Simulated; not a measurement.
# From PBE to G0W0: BN (P6_3/mmc)

Aim: the quasiparticle gap of BN (P6_3/mmc), starting from PBE.

Method: PBE, then G0W0 on it, plane waves, PAW.

**The experiments to reproduce.**

- Gap 5.98 eV: direct gap suggested from cathodoluminescence and absorption; cathodoluminescence and optical absorption; bulk crystal (high-quality single crystal, earlier work) (quoted in “Near band gap photoluminescence properties of hexagonal boron nitride”, 2008, arxiv:0804.2760).

### Step 1. Starting point

It takes space group P6_3/mmc (No. 194, hexagonal). Conventional cell: a = 2.504 Å, b = 2.504 Å, c = 6.661 Å, α = 90.00°, β = 90.00°, γ = 120.00°. B has 3 N at 1.45 Å nearest. Nearest to N lie 3 B at 1.45 Å. Farther neighbours and most contacts between anions are not listed.

As a file:

```cif
data_structure
_symmetry_space_group_name_H-M 'P6_3/mmc'
_symmetry_Int_Tables_number 194
_cell_length_a 2.5040
_cell_length_b 2.5040
_cell_length_c 6.6612
_cell_angle_alpha 90.000
_cell_angle_beta 90.000
_cell_angle_gamma 120.000
_cell_volume 36.17
loop_
_atom_site_label
_atom_site_type_symbol
_atom_site_symmetry_multiplicity
_atom_site_Wyckoff_symbol
_atom_site_fract_x
_atom_site_fract_y
_atom_site_fract_z
_atom_site_occupancy
B1 B 2 c 0.33333 0.66667 0.25000 1
N1 N 2 d 0.33333 0.66667 0.75000 1
```

The cell and positions come from the Crystallography Open Database and are kept as given unless a step says otherwise. The default PAW set here is soft_2. Its files were made with PBE.

### Step 2. The PBE band structure

Levels along a band path and on the mesh show where this functional puts the band edges.

This step: DFT, PBE, plane waves, PAW.

The input, input.yaml:

```yaml
crystal:
  lattice:
    - [2.50399, 0.0, 0.0]
    - [-1.251995, 2.1685189508, 0.0]
    - [0.0, 0.0, 6.6612]
  atoms:
    - { symbol: B, position: [0.3333333333, 0.6666666667, 0.25] }
    - { symbol: B, position: [0.6666666667, 0.3333333333, 0.75] }
    - { symbol: "N", position: [0.3333333333, 0.6666666667, 0.75] }
    - { symbol: "N", position: [0.6666666667, 0.3333333333, 0.25] }
kpoints:
  mp_grid: { grid: [12, 12, 4] }
  band_path:
    path:
      - [[0.0, 0.0, 0.0], [0.5, 0.0, 0.0], [0.33333333, 0.33333333, 0.0], [0.0, 0.0, 0.0], [0.0, 0.0, 0.5], [0.5, 0.0, 0.5], [0.33333333, 0.33333333, 0.5], [0.0, 0.0, 0.5]]
      - [[0.5, 0.0, 0.5], [0.5, 0.0, 0.0]]
      - [[0.33333333, 0.33333333, 0.5], [0.33333333, 0.33333333, 0.0]]
    npoints: 10
hamiltonian:
  xc: pbe
scf:
  occupations: { method: fermi_dirac, width: 0.02 }
  n_extra_bands: 5
output:
  eigenvalues: true
  write_density: true
  write_potential: true
  elf: true
  volumetric_format: npy
```

On the command line:

```
$ dft run input.yaml --threads 2 --pin off --max-ram 92160MiB --backend cuda --events-out ev --progress --plain --runs-dir out --devices 1 --max-vram 13GiB  # rebuilt from the run's record
```

Numbers of over 12 decimals in the logs are rounded to 6 here.

Output:

```text
scf.n_extra_bands = 5 over 8 filled bands (N_el = 16.0): the run solves 13 bands
GPUs: using 1 of 1 available (devices: 1).
Engine: dft, x86_64-unknown-linux-gnu
Pseudopotentials: kind: paw
Pseudopotential: B, paw, valence charge 3, recommended cutoff 420 eV (normal), B.paw
Pseudopotential: N, paw, valence charge 5, recommended cutoff 420 eV (normal), N.paw
Functional definition: PBE
  parameter kappa = 0.804
  parameter beta = 0.066725
  exchange = pbe_x(kappa = kappa, mu = beta*pi^2/3)
  correlation = pbe_c(beta = beta)
device memory: the entry about to start is reckoned to put 1.2 GiB on a device that reports 67.7 GiB free (of which the cap on the GPU budget leaves the run 13.0 GiB)
GPU FFT provider: cuFFT
GPU libraries: cuBLAS 13.8.2, cuFFT 12.4.0, cuSOLVER 12.3.4
Crystal: 4 atoms, lattice volume = 36.170 Å³
Basis set: ecut = 420 eV, 713 PW (Γ)
Bands: 13, of which v1, the nominal top of the filled ones, is band 8 counted from 1 (7 counted from 0)
Symmetry: 24 space group operations
Space group: P63/mmc (ITA 194), of the structure as read, at distance tolerance 3.3e-5 Å
k-points: 57 of 576
Non-local potential: B, projectors of the file, l = 0: 2, l = 1: 2, l = 2: 1
Non-local potential: N, projectors of the file, l = 0: 2, l = 1: 2, l = 2: 1
PAW form: soft (Blöchl's): semilocal exchange-correlation on the pseudo side does not see the compensation charge
PAW one-centre angular grid: B, 110 points (default); XC on 64 Gauss nodes
PAW one-centre angular grid: N, 110 points (default); XC on 64 Gauss nodes
Initial density: superposition of atomic densities (neutral atoms: chi_scale 0, normalization atom), corrected by the library's trained network
Initial wavefunctions: pseudopotential atomic-orbital guess
GPU buffer pool allocated for 14580 grid points (all kernels)
GPU transforms: local potential and band sums: pruned to the plane-wave sphere, on 18×18×45
Functional: x = pbe(κ = 0.804, μ = 0.219515), c = pbe(β = 0.066725)
SCF iter   1: F=—  HF=-1084.807933 eV  |F-HF|=—  |Δ(HF+E_count)|=         —  Δρ=1.50e-3  dr2=2.21e-4  ethr=1.77e-3  ⟨swp⟩=6.1  Hψ=4489  notcnv=0
preconditioner: auto → none  [insulator: Δε(μ)=4.282 eV  Ē_g=16.584 eV  σ=0.020 eV  W_gap=1.00  n_scr=4 (ndim 8)  ℏωp=24.7 eV  f_vac=0.023  D(μ)=0.00/eV (n_scr^D=0)  ε∞_Penn≈3.2]
SCF iter   2: F=—  HF=-1084.808982 eV  |F-HF|=—  |Δ(HF+E_count)|=   1.05e-3  Δρ=7.57e-4  dr2=4.38e-5  ethr=1.38e-6  ⟨swp⟩=2.1  Hψ=1823  notcnv=0  defer=38
SCF iter   3: F=—  HF=-1084.809294 eV  |F-HF|=—  |Δ(HF+E_count)|=   3.12e-4  Δρ=3.54e-4  dr2=9.04e-6  ethr=2.73e-7  ⟨swp⟩=2.0  Hψ=1067  notcnv=0  defer=38
iter 4 did not close the SCF: its close was put off for the readings that it lacked (scf_convergence_deferred on its scf_iter line)
SCF iter   4: F=-1084.809376 eV  HF=-1084.809376 eV  |F-HF|=2.19e-7  |Δ(HF+E_count)|=   8.19e-5  Δρ=2.00e-5  dr2=4.86e-8  ethr=5.65e-8  ⟨swp⟩=2.1  Hψ=1138  notcnv=0  defer=38
iter 5 did not close the SCF: its close was put off for the readings that it lacked (scf_convergence_deferred on its scf_iter line)
SCF iter   5: F=-1084.809376 eV  HF=-1084.809376 eV  |F-HF|=1.46e-8  |Δ(HF+E_count)|=   2.30e-7  Δρ=5.15e-6  dr2=4.41e-9  ethr=3.03e-10  ⟨swp⟩=2.0  Hψ=1136  notcnv=0  defer=38
SCF iter   6: F=-1084.809376 eV  HF=-1084.809376 eV  |F-HF|=2.82e-10  |Δ(HF+E_count)|=   1.67e-8  Δρ=7.34e-7  dr2=8.78e-11  ethr=2.75e-11  ⟨swp⟩=4.2  Hψ=2896  notcnv=0
SCF 1 converged in 6 iterations: F = -1084.809376 eV  dr2 = 8.78e-11
  greatest PAW one-centre occupation: 0.797 electrons in one spin orbital (limit 2), on the N atom at site 3 (counted from 0), in its partial waves of l = 0
device memory: the entry about to start is reckoned to put 0.8 GiB on a device that reports 71.8 GiB free (of which the cap on the GPU budget leaves the run 13.0 GiB)
NSCF: frozen V_eff on 93 k-points, pencils in batches of 32, up to order 60
SCF converged after 6 iterations
Free energy (F): -1084.809376 eV
Harris-Foulkes:  -1084.809376 eV  (|F-HF|=2.82e-10)
Internal energy: -1084.809376 eV  (E = F + TS)
E sigma→0 (E₀):  -1084.809376 eV
Fermi energy:    6.870256 eV
--- Per-component energies (eV) ---
  E_band       = -38.483117
  E_kinetic    = 366.916570
  E_local      = -696.310916  (includes V_loc(G=0)·N_el)
  E_nonlocal   = 115.663041
  E_hartree    = 224.896436
  E_xc         = -184.452470
  E_vxc        = -228.847037  (∫ρ·V_xc dr)
  E_paw        = -413.647018  (= ΣΔE_a)
  E_vpaw       = -45.697947  (= ΣTr[D̂ρ^β])
  E_aug_tail   = 0.000204  (compensation charges beyond the density's cutoff)
  E_ewald      = -497.875223
  E_smearing   = -0.000000  (= −TS)
  E_closure    = 0.000000  (closes the sum)
  Σ components = -1084.809376   (vs F -1084.809376, Δ=0.00e0)
--- Band table (eV; the first three rows and the last of 57) ---
  k-point 0: bands = [... 4 lower, 3.3832, 3.3832, 3.4180, 3.4180, 9.9559, 14.9919, 16.2894, 16.2894, ... 1 higher]
  k-point 1: bands = [... 4 lower, 3.3886, 3.3886, 3.4135, 3.4135, 10.6485, 14.0937, 16.3068, 16.3068, ... 1 higher]
  k-point 2: bands = [... 4 lower, 3.4008, 3.4008, 3.4008, 3.4008, 12.3018, 12.3018, 16.3486, 16.3486, ... 1 higher]
  k-point 56: bands = [... 4 lower, -2.4373, -2.4373, 4.7118, 4.7118, 9.3589, 9.3589, 16.7361, 16.7361, ... 1 higher]
```

Wall time 5 s (1 × NVIDIA H100 80GB HBM3 (shared by 6 runs) with 2 threads of AMD EPYC 7R13 (Zen 3), shared host); peak memory 0.89 GiB; 2.7 s of CPU time.

The column dr2 measures how far the density is from self-consistency, as an energy; F and HF (Harris–Foulkes) agree once it is small.

This step gave:

| Quantity | Value |
| --- | --- |
| filled bands | 8 |
| gap | 4.248 eV |
| valence top at | k = (0.300, 0.300, 0.000) |
| conduction bottom at | M |
| least direct gap | 4.647 eV |

Over mesh and path the gap is 4.248 eV, from k = (0.300, 0.300, 0.000) to k = (0.500, 0.000, 0.000). The least direct gap found is 4.647 eV, at k = (0.333, 0.333, 0.500). On the 12×12×4 mesh alone the same run gives 4.289 eV, so that mesh misses an edge of PBE: 4.289 − 4.248 = +0.041 eV.

Electronic bands along the path, in eV, zero at the top of the highest nominally filled band; v1 is the highest filled band, c1 the lowest empty one:

```tsv
point	v4	v3	v2	v1	c1	c2	c3	c4
Γ	-1.37	-1.37	-1.33	-1.33	5.20	10.24	11.54	11.54
halfway	-4.60	-3.00	-2.94	-2.71	7.04	8.74	9.27	10.55
M	-4.19	-4.12	-1.47	-0.48	4.25	5.60	9.50	9.93
halfway	-5.54	-5.46	-1.03	-0.21	4.48	5.42	11.20	11.97
K	-7.18	-7.18	-0.12	-0.12	4.81	4.81	10.77	13.18
halfway	-4.08	-3.96	-3.91	-2.26	7.72	8.35	8.40	12.19
Γ	-1.37	-1.37	-1.33	-1.33	5.20	10.24	11.54	11.54
halfway	-1.36	-1.36	-1.34	-1.34	5.90	9.34	11.55	11.55
A	-1.35	-1.35	-1.35	-1.35	7.55	7.55	11.60	11.60
halfway	-3.73	-3.73	-2.97	-2.97	8.15	8.15	10.26	10.26
L	-4.16	-4.16	-0.96	-0.96	4.71	4.71	9.88	9.88
halfway	-5.50	-5.50	-0.59	-0.59	4.76	4.76	11.87	11.87
H	-7.19	-7.19	-0.04	-0.04	4.61	4.61	11.98	11.98
halfway	-3.95	-3.95	-3.23	-3.23	7.93	7.93	10.79	10.79
A	-1.35	-1.35	-1.35	-1.35	7.55	7.55	11.60	11.60
jump to L	-4.16	-4.16	-0.96	-0.96	4.71	4.71	9.88	9.88
halfway	-4.18	-4.13	-1.32	-0.61	4.34	5.29	9.67	9.94
M	-4.19	-4.12	-1.47	-0.48	4.25	5.60	9.50	9.93
jump to H	-7.19	-7.19	-0.04	-0.04	4.61	4.61	11.98	11.98
halfway	-7.19	-7.19	-0.08	-0.08	4.71	4.71	11.08	13.24
K	-7.18	-7.18	-0.12	-0.12	4.81	4.81	10.77	13.18
```

ELF in the ac plane at fractional y = 0.333, with atoms of B and N within 0.2 Å of it. It is the smooth field of the valence electrons, not physical close to the nuclei.

Ten even steps from '_' (0.00) to '@' (0.83), each cell a mean:
```
__________________________
::::::::::::::::......::::
++++++++++++==--------==++
############**==::::--++##
%%%%##%%%%%%##--____..**%%
@@%%##%%@@@@##::______++@@
@@%%##%%%%%%##--____..**%%
############**==::..--++##
****++++**++++==------==++
--------------::::::::::--
__........________________
__________________________
____________....::::......
::......::--==++****++++--
++--::::==**%%%%%%%%%%%%##
##==--==**%%@@@@@@@@@@@@@@
%%++--==%%@@@@%%++++##@@@@
@@**--++%%@@@@++..__==%%@@
@@**--==%%@@@@##==--**@@@@
##++--==##@@@@@@%%%%@@@@@@
**--::--++##%%@@@@@@@@%%##
--......::==****######**++
__________..::::::--::::..
__________________________
```
Columns run along a (2.5 Å), rows up along c (6.7 Å). Atoms in or near the plane, at fractional coordinates: B at (0.67, 0.75), N at (0.67, 0.25).

Electrostatic potential energy in the ac plane at fractional y = 0.333, with atoms of B and N within 0.2 Å of it. With pseudopotentials it is smooth inside the atoms' cores, unlike the true potential.

Values in eV, 24 rows by 13 columns, each cell a mean:
```
 10  10  10  10  10  10  10   9   9   9   9   9  10
  9  10  10  10   9   9   8   8   7   7   7   8   9
  8   8   9   8   8   7   5   3   1   1   2   4   6
  5   6   6   6   5   3  -2 -11 -18 -19 -14  -5   2
  1   2   1   1   1  -3 -16 -34 -45 -47 -39 -22  -6
 -1  -2  -4  -4  -3  -8 -27 -47 -52 -52 -52 -34 -12
  0   0  -2  -2  -1  -5 -21 -41 -50 -52 -46 -28  -9
  4   5   5   5   4   2  -5 -17 -26 -27 -20  -9   0
  7   8   8   8   7   6   4   0  -2  -3  -1   3   5
  9   9  10   9   9   8   8   6   6   6   6   7   8
 10  10  10  10  10  10   9   9   9   9   9   9  10
 10  10  10  10  10  10  10  10  10  10  10  10  10
 10  10  10  10  10  10  10  10  10  10  10  10  10
  9   9   9   9   9   9  10  10  10  10  10  10  10
  8   7   7   7   7   8   8   7   6   5   6   7   8
  5   4   4   4   4   5   1  -8 -16 -17 -11  -2   4
  1   0  -1  -1   1  -2 -16 -34 -46 -47 -39 -22  -5
 -1  -3  -5  -5  -2  -8 -28 -50 -52 -52 -52 -36 -13
  0  -2  -3  -3  -1  -5 -22 -43 -52 -52 -47 -29  -9
  4   3   2   3   3   3  -3 -15 -24 -25 -18  -6   2
  7   6   6   6   7   7   7   5   2   2   4   6   7
  9   9   8   8   9   9   9   9   9   9   9   9   9
 10  10  10  10  10  10  10  10  10  10  10  10  10
 10  10  10  10  10  10  10  10  10  10  10  10  10
```
Columns run along a (2.5 Å; values clipped at the 3rd and 97th percentile), rows up along c (6.7 Å). Atoms in or near the plane, at fractional coordinates: B at (0.67, 0.75), N at (0.67, 0.25).

(Part 1 of 2 ends here.)

[Paths, hosts, dates, memory and timing lines, banners, echoed tables and standing remarks are left out of the program output.]

[Logs are printed without paths, hosts, clocks, repeated set-up lines and the standing remarks that a program may print on its own settings, such as how far it seeks lower states.]

[Runs of the session that timed out or met a known fault of the program may be left out.]

[Cells called generated may have been cut or substituted from an entry of the Crystallography Open Database or the Materials Project.]

[Hosts, paths, dates, database ids (printed as entryN), source tags and the programs' standing remarks are cut or masked in the printed files.]

[Where an RPA ε∞ is given, it is that of the G0W0 mesh and is not shown converged in it. Names of k-points follow the symmetry that the program found, which can be lower than the space group named. Band edges on a path are those of the sampled points; other points can move an edge, and change direct to indirect where valleys lie close.]

[Hybrid gaps are those of their k-mesh and are not shown converged in it.]
